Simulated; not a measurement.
# VF3: which magnetic order is lowest

Aim: find out whether VF3 carries moments, and which collinear order costs least.

Calculated with an electronic-structure code; PBEsol with U = 3.2 eV on V d; plane-wave spin-polarised DFT, collinear, default PAW files, self-consistent single point.

**1. The structure**

Symmetry: R-3c, No. 167, trigonal system. Conventional cell: a = 5.168 Å, b = 5.168 Å, c = 13.438 Å, α = 90.00°, β = 90.00°, γ = 120.00°. Nearest to V lie 6 F at 1.94 Å. Nearest to F lie 2 V at 1.94 Å. Farther neighbours and most contacts between anions are not listed.

**2. Order 1, typed as ferro ++**

The first start has every moment pointing the same way.

Input file input.yaml:

```yaml
crystal:
  lattice:
    - [2.584, 1.4918730956, 4.4793333333]
    - [-2.584, 1.4918730956, 4.4793333333]
    - [0.0, -2.9837461912, 4.4793333333]
  atoms:
    - { symbol: V, position: [0.0, 0.0, 0.0], spin: 2.0 }
    - { symbol: V, position: [0.5, 0.5, 0.5], spin: 2.0 }
    - { symbol: F, position: [0.6501, 0.8499, 0.25] }
    - { symbol: F, position: [0.25, 0.6501, 0.8499] }
    - { symbol: F, position: [0.8499, 0.25, 0.6501] }
    - { symbol: F, position: [0.3499, 0.1501, 0.75] }
    - { symbol: F, position: [0.75, 0.3499, 0.1501] }
    - { symbol: F, position: [0.1501, 0.75, 0.3499] }
magnetization:
  spin_polarized: true
kpoints:
  mp_grid: { grid: [6, 6, 6] }
hamiltonian:
  xc: pbesol
  hubbard:
    sites: [{ species: V, l: d, u_eff: 3.2 }]
    projectors: ortho-atomic
scf:
  occupations: { method: fermi_dirac, width: 0.02 }
checkpoint:
  write: ground.run
  compress: false
  write_wavefunctions: false
  write_every: 100000
```

Launch:

```console
$ dft run input.yaml --threads 4 --pin off --max-ram 8192MiB --backend cpu --events-out ev --progress --plain --runs-dir out
```

Numbers of over 12 decimals in the logs are rounded to 6 here.

Log:

```text
Engine: dft, aarch64-unknown-linux-gnu
Pseudopotentials: kind: paw
Pseudopotential: V, paw, valence charge 13, recommended cutoff 420 eV (normal), V.paw
Pseudopotential: F, paw, valence charge 7, recommended cutoff 420 eV (normal), F.paw
Functional definition: PBEsol
  exchange = pbesol_x
  correlation = pbesol_c
Crystal: 8 atoms, lattice volume = 103.607 Å³
Basis set: ecut = 420 eV, 2001 PW (Γ)
Bands: 44, of which v1, the nominal top of the filled ones, is band 34 counted from 1 (33 counted from 0)
Symmetry: 12 space group operations
Space group: R-3c (ITA 167), of the structure as read, at distance tolerance 4.7e-5 Å
Magnetic group: BNS 167.103 (UNI 1333), of the structure as read, at distance tolerance 4.7e-5 Å
k-points: 32 of 216
Non-local potential: V, projectors of the file, l = 0: 3, l = 1: 2, l = 2: 3, l = 3: 1
Non-local potential: F, projectors of the file, l = 0: 2, l = 1: 2, l = 2: 1
PAW form: soft (Blöchl's): semilocal exchange-correlation on the pseudo side does not see the compensation charge
PAW frozen core: V, regenerated for the run's functional, and the local potential with it (the file was generated under x = pbe(κ = 0.804, μ = 0.219515), c = pbe(β = 0.066725))
PAW frozen core: F, regenerated for the run's functional, and the local potential with it (the file was generated under x = pbe(κ = 0.804, μ = 0.219515), c = pbe(β = 0.066725))
PAW one-centre angular grid: V, 590 points (default); XC on 64 Gauss nodes
PAW one-centre angular grid: F, 110 points (default); XC on 64 Gauss nodes
Initial density: superposition of atomic densities (chi_scale 0.1, normalization cell, long waves kept (reshape's long-wave potential 0.01 eV rms))
Starting moments: Σ|m| = 4 μB on 2 of 8 sites
Initial wavefunctions: pseudopotential atomic-orbital guess
Functional: x = pbesol(κ = 0.804, μ = 0.123457), c = pbesol(β = 0.046)
SCF iter   1: F=—  HF=-10582.499141 eV  |F-HF|=—  |Δ(HF+E_count)|=         —  Δρ=1.61e-1 (↑1.61e-1 ↓1.01e-1)  dr2=7.65e1  dr2_m=1.03e0  M=4.000 μB ∫|m|=5.660 μB  β_m=1.00  ethr=3.10e-3  ⟨swp⟩=6.8  Hψ=10512  notcnv=0
preconditioner: auto → Kerker (q_TF=auto, 2.543 Å⁻¹)  [metal: Δε(μ)=0.004 eV  Ē_g=10.439 eV  σ=0.020 eV  W_gap=0.05  n_scr=26 (ndim 8)  ℏωp=26.3 eV  f_vac=0.112  D(μ)=5.96/eV (n_scr^D=58)]
spin=Collinear: Kerker preconditioning applied to the charge; magnetization (m = ρ↑ − ρ↓) channel mixes plain (no charge-response kernel on spin).
SCF iter   2: F=—  HF=-10573.857516 eV  |F-HF|=—  |Δ(HF+E_count)|=    8.64e0  Δρ=3.32e-2 (↑3.32e-2 ↓1.99e-2)  dr2=2.02e0  dr2_m=1.99e-1  M=4.000 μB ∫|m|=4.684 μB  β_m=0.30  ethr=3.10e-3  ⟨swp⟩=3.0  Hψ=6545  notcnv=0  defer=180
SCF iter   3: F=—  HF=-10574.230427 eV  |F-HF|=—  |Δ(HF+E_count)|=   3.73e-1  Δρ=2.54e-2 (↑2.54e-2 ↓1.44e-2)  dr2=1.23e0  dr2_m=1.36e-1  M=4.000 μB ∫|m|=4.634 μB  β_m=0.30  ethr=2.97e-3  ⟨swp⟩=2.0  Hψ=3624  notcnv=0  defer=180
SCF iter   4: F=—  HF=-10574.417138 eV  |F-HF|=—  |Δ(HF+E_count)|=   1.87e-1  Δρ=1.34e-2 (↑1.18e-2 ↓1.34e-2)  dr2=2.17e-1  dr2_m=8.97e-2  M=4.000 μB ∫|m|=4.543 μB  β_m=0.30  ethr=1.81e-3  ⟨swp⟩=2.5  Hψ=5227  notcnv=0  defer=178
SCF iter   5: F=—  HF=-10574.632719 eV  |F-HF|=—  |Δ(HF+E_count)|=   2.16e-1  Δρ=1.38e-2 (↑1.38e-2 ↓7.31e-3)  dr2=1.05e-1  dr2_m=8.77e-2  M=4.000 μB ∫|m|=4.478 μB  β_m=0.30  ethr=3.20e-4  ⟨swp⟩=2.1  Hψ=3712  notcnv=0  defer=178
SCF iter   6: F=—  HF=-10574.842749 eV  |F-HF|=—  |Δ(HF+E_count)|=   2.10e-1  Δρ=1.39e-2 (↑1.39e-2 ↓6.36e-3)  dr2=9.65e-2  dr2_m=8.07e-2  M=4.000 μB ∫|m|=4.406 μB  β_m=0.30  ethr=1.55e-4  ⟨swp⟩=3.0  Hψ=5038  notcnv=0  defer=177
SCF iter   7: F=—  HF=-10575.048962 eV  |F-HF|=—  |Δ(HF+E_count)|=   2.06e-1  Δρ=1.39e-2 (↑1.39e-2 ↓5.39e-3)  dr2=4.39e-2  dr2_m=8.08e-2  M=4.000 μB ∫|m|=4.365 μB  β_m=0.30  ethr=1.42e-4  ⟨swp⟩=2.3  Hψ=3906  notcnv=0  defer=176
SCF iter   8: F=—  HF=-10575.252369 eV  |F-HF|=—  |Δ(HF+E_count)|=   2.03e-1  Δρ=1.11e-2 (↑1.11e-2 ↓6.63e-3)  dr2=2.86e-2  dr2_m=6.24e-2  M=4.000 μB ∫|m|=4.322 μB  β_m=0.30  ethr=6.45e-5  ⟨swp⟩=2.8  Hψ=5727  notcnv=0  defer=176
SCF iter   9: F=—  HF=-10575.402248 eV  |F-HF|=—  |Δ(HF+E_count)|=   1.50e-1  Δρ=8.52e-3 (↑8.52e-3 ↓4.98e-3)  dr2=6.50e-3  dr2_m=4.25e-2  M=4.000 μB ∫|m|=4.265 μB  β_m=0.30  ethr=4.21e-5  ⟨swp⟩=2.6  Hψ=4527  notcnv=0  defer=176
Mixer restart at iter 9: flushing history
spin-set hold released at iteration 9 (site moments contracting): the magnetisation degrees of freedom join the quasi-Newton model from the next iteration; the mixer history was flushed
[...]
SCF iter  14: F=—  HF=-10575.643727 eV  |F-HF|=—  |Δ(HF+E_count)|=   1.75e-4  Δρ=8.78e-5 (↑8.78e-5 ↓5.46e-5)  dr2=8.57e-6  dr2_m=2.92e-6  M=4.000 μB ∫|m|=4.121 μB  β_m=0.94  ethr=1.12e-7  ⟨swp⟩=2.0  Hψ=4628  notcnv=0  defer=167
SCF iter  15: F=—  HF=-10575.643736 eV  |F-HF|=—  |Δ(HF+E_count)|=   8.22e-6  Δρ=2.06e-5 (↑2.06e-5 ↓1.81e-5)  dr2=1.68e-6  dr2_m=7.89e-8  M=4.000 μB ∫|m|=4.121 μB  β_m=0.97  ethr=1.26e-8  ⟨swp⟩=2.0  Hψ=4564  notcnv=0  defer=167
SCF iter  16: F=—  HF=-10575.643737 eV  |F-HF|=—  |Δ(HF+E_count)|=   1.02e-6  Δρ=9.59e-6 (↑9.59e-6 ↓8.81e-6)  dr2=4.18e-7  dr2_m=9.38e-9  M=4.000 μB ∫|m|=4.121 μB  β_m=0.98  ethr=2.47e-9  ⟨swp⟩=2.0  Hψ=4482  notcnv=0  defer=167
SCF iter  17: F=—  HF=-10575.643737 eV  |F-HF|=—  |Δ(HF+E_count)|=   4.73e-7  Δρ=4.48e-6 (↑4.17e-6 ↓4.48e-6)  dr2=1.10e-7  dr2_m=2.22e-9  M=4.000 μB ∫|m|=4.121 μB  β_m=0.99  ethr=6.15e-10  ⟨swp⟩=2.3  Hψ=4393  notcnv=0  defer=167
SCF iter  18: F=-10575.643737 eV  HF=-10575.643737 eV  |F-HF|=1.71e-8  |Δ(HF+E_count)|=   1.40e-7  Δρ=1.49e-6 (↑1.49e-6 ↓1.46e-6)  dr2=1.12e-8  dr2_m=2.81e-10  M=4.000 μB ∫|m|=4.121 μB  ethr=1.47e-10  ⟨swp⟩=2.2  Hψ=5263  notcnv=0
SCF 1 converged in 18 iterations: F = -10575.643737 eV  dr2 = 1.12e-8
  greatest PAW one-centre occupation: 1.000 electrons in one spin orbital (limit 2), on the V atom at site 1 (counted from 0), in its partial waves of l = 0
Symmetry: 4 space group operations
k-points: 68 of 216
Initial density: read from a saved state, or passed on in memory by an earlier SCF of this step, an earlier step, the calling program or the single point that the run made first
Starting moments: Σ|m| = 4 μB on 2 of 8 sites; this step starts from the density that it was given
Initial wavefunctions: those read from a saved state, or passed on in memory by an earlier step or the calling program
iter 1 solved again at ethr=1.57e-11 eV; its pass at ethr=1.47e-6 eV (dr2=1.07e-8 eV) is discarded
SCF iter   1: F=—  HF=-10575.643737 eV  |F-HF|=—  |Δ(HF+E_count)|=         —  Δρ=1.54e-6 (↑1.54e-6 ↓1.38e-6)  dr2=1.07e-8  dr2_m=2.92e-10  M=4.000 μB ∫|m|=4.121 μB  ethr=1.57e-11  ⟨swp⟩=1.0  Hψ=26241  notcnv=0
preconditioner: auto → Resta (q_TF=auto, 2.543 Å⁻¹)  ε∞=4.8  [insulator: Δε(μ)=1.276 eV  Ē_g=13.449 eV  σ=0.020 eV  W_gap=1.00  n_scr=26 (ndim 8)  ℏωp=26.3 eV  f_vac=0.211  D(μ)=0.00/eV (n_scr^D=0)  ε∞_Penn≈4.8]
spin=Collinear: Resta preconditioning applied to the charge; magnetization (m = ρ↑ − ρ↓) channel mixes plain (no charge-response kernel on spin).
SCF iter   2: F=—  HF=-10575.643657 eV  |F-HF|=—  |Δ(HF+E_count)|=   8.00e-5  Δρ=1.72e-4 (↑1.72e-4 ↓1.66e-4)  dr2=6.80e-5  dr2_m=5.25e-7  M=4.000 μB ∫|m|=4.121 μB  ethr=1.47e-6  ⟨swp⟩=1.0  Hψ=22171  notcnv=0
SCF iter   3: F=—  HF=-10575.643651 eV  |F-HF|=—  |Δ(HF+E_count)|=   5.99e-6  Δρ=3.24e-5 (↑3.24e-5 ↓1.58e-5)  dr2=5.69e-7  dr2_m=2.45e-7  M=4.000 μB ∫|m|=4.121 μB  ethr=1.27e-7  ⟨swp⟩=1.0  Hψ=16676  notcnv=0
SCF iter   4: F=-10575.643737 eV  HF=-10575.643737 eV  |F-HF|=5.64e-10  |Δ(HF+E_count)|=   8.58e-5  Δρ=3.58e-6 (↑3.58e-6 ↓1.75e-6)  dr2=9.86e-9  dr2_m=2.45e-9  M=4.000 μB ∫|m|=4.121 μB  ethr=1.47e-10  ⟨swp⟩=1.5  Hψ=13333  notcnv=0
an SCF along what the orbitals of the run's state read of its open shells (or to have them read: on a GPU, or by another smearing), with 8 of the crystal's symmetry operations given up (68 k-points in place of 32), reached no lower state that the run goes on to. This is no proof of a minimum
SCF converged after 18 iterations
Magnetization: 4.0000 μB (36.0000 up, 32.0000 down)
Absolute magnetization: 4.1287 μB (∫|ρ↑−ρ↓|, with the PAW one-centre terms)
Spin contamination: 0.0132 ħ² per cell (⟨S²⟩ above its minimum at these occupations)
Per-site moments (μB) at R_I (Å): [(1.534177, 0.798404), (1.534177, 0.798404), (0.0071485, 0.798404), (0.0071485, 0.798404), (0.0071485, 0.798404), (0.0071485, 0.798404), (0.0071485, 0.798404), (0.0071485, 0.798404)]
Free energy (F): -10575.643737 eV
Harris-Foulkes:  -10575.643737 eV  (|F-HF|=1.71e-8)
Internal energy: -10575.643737 eV  (E = F + TS)
E sigma→0 (E₀):  -10575.643737 eV
Fermi energy:    5.145999 eV
--- Per-component energies (eV) ---
  E_band       = -855.178905
  E_kinetic    = 1898.864504
  E_local      = -6976.671012  (includes V_loc(G=0)·N_el)
  E_nonlocal   = 355.624809
  E_hartree    = 2793.223558
  E_xc         = -724.889150
  E_vxc        = -930.286826  (∫ρ·V_xc dr)
  E_hubbard    = 3.031182  (on-site DFT+U / exact-exchange correction)
  E_vhub       = -3.771135  (the Hubbard potential's part of the band-sum identity)
  E_paw        = -3333.916580  (= ΣΔE_a)
  E_vpaw       = -785.402311  (= ΣTr[D̂ρ^β])
  E_aug_tail   = 0.012809  (compensation charges beyond the density's cutoff)
  E_ewald      = -4591.477872
  E_core_change = 0.554014  (= ΣΔE_core)
  E_smearing   = -0.000000  (= −TS)
  E_closure    = 0.000000  (closes the sum)
  Σ components = -10575.643737   (vs F -10575.643737, Δ=0.00e0)
Occupation matrices written to <dir>
```

The job ended after 58 s (4 threads of Arm Neoverse V1, shared host; peak memory 1.7 GiB).

In the SCF lines HF is the Harris–Foulkes energy and dr2 the Hartree energy of the density residual, in eV; the loop may stop once dr2 is under the threshold and the program's other checks hold. Hψ counts applications of the Hamiltonian.

Site moment by atom:

| atom | site moment (μB) |
| --- | --- |
| V1 | 1.53 |
| V2 | 1.53 |
| F3 | 0.01 |
| F4 | 0.01 |
| F5 | 0.01 |
| F6 | 0.01 |
| F7 | 0.01 |
| F8 | 0.01 |

The run ends ferromagnetic, with moments up to 1.53 μB.

(Part 1 of 3 ends here.)

[Logs and program files are shortened in this print: banners, set-up blocks, solver, clock and traceback lines can be left out without a mark of their own.]

[Logs are printed without paths, hosts, clocks, repeated set-up lines and the standing remarks that a program may print on its own settings, such as how far it seeks lower states.]

[Hosts, paths, dates, database ids (printed as entryN), source tags and the programs' standing remarks are cut or masked in the printed files.]

[Where a cell is said to come from a database of computed structures, the database is the Materials Project.]
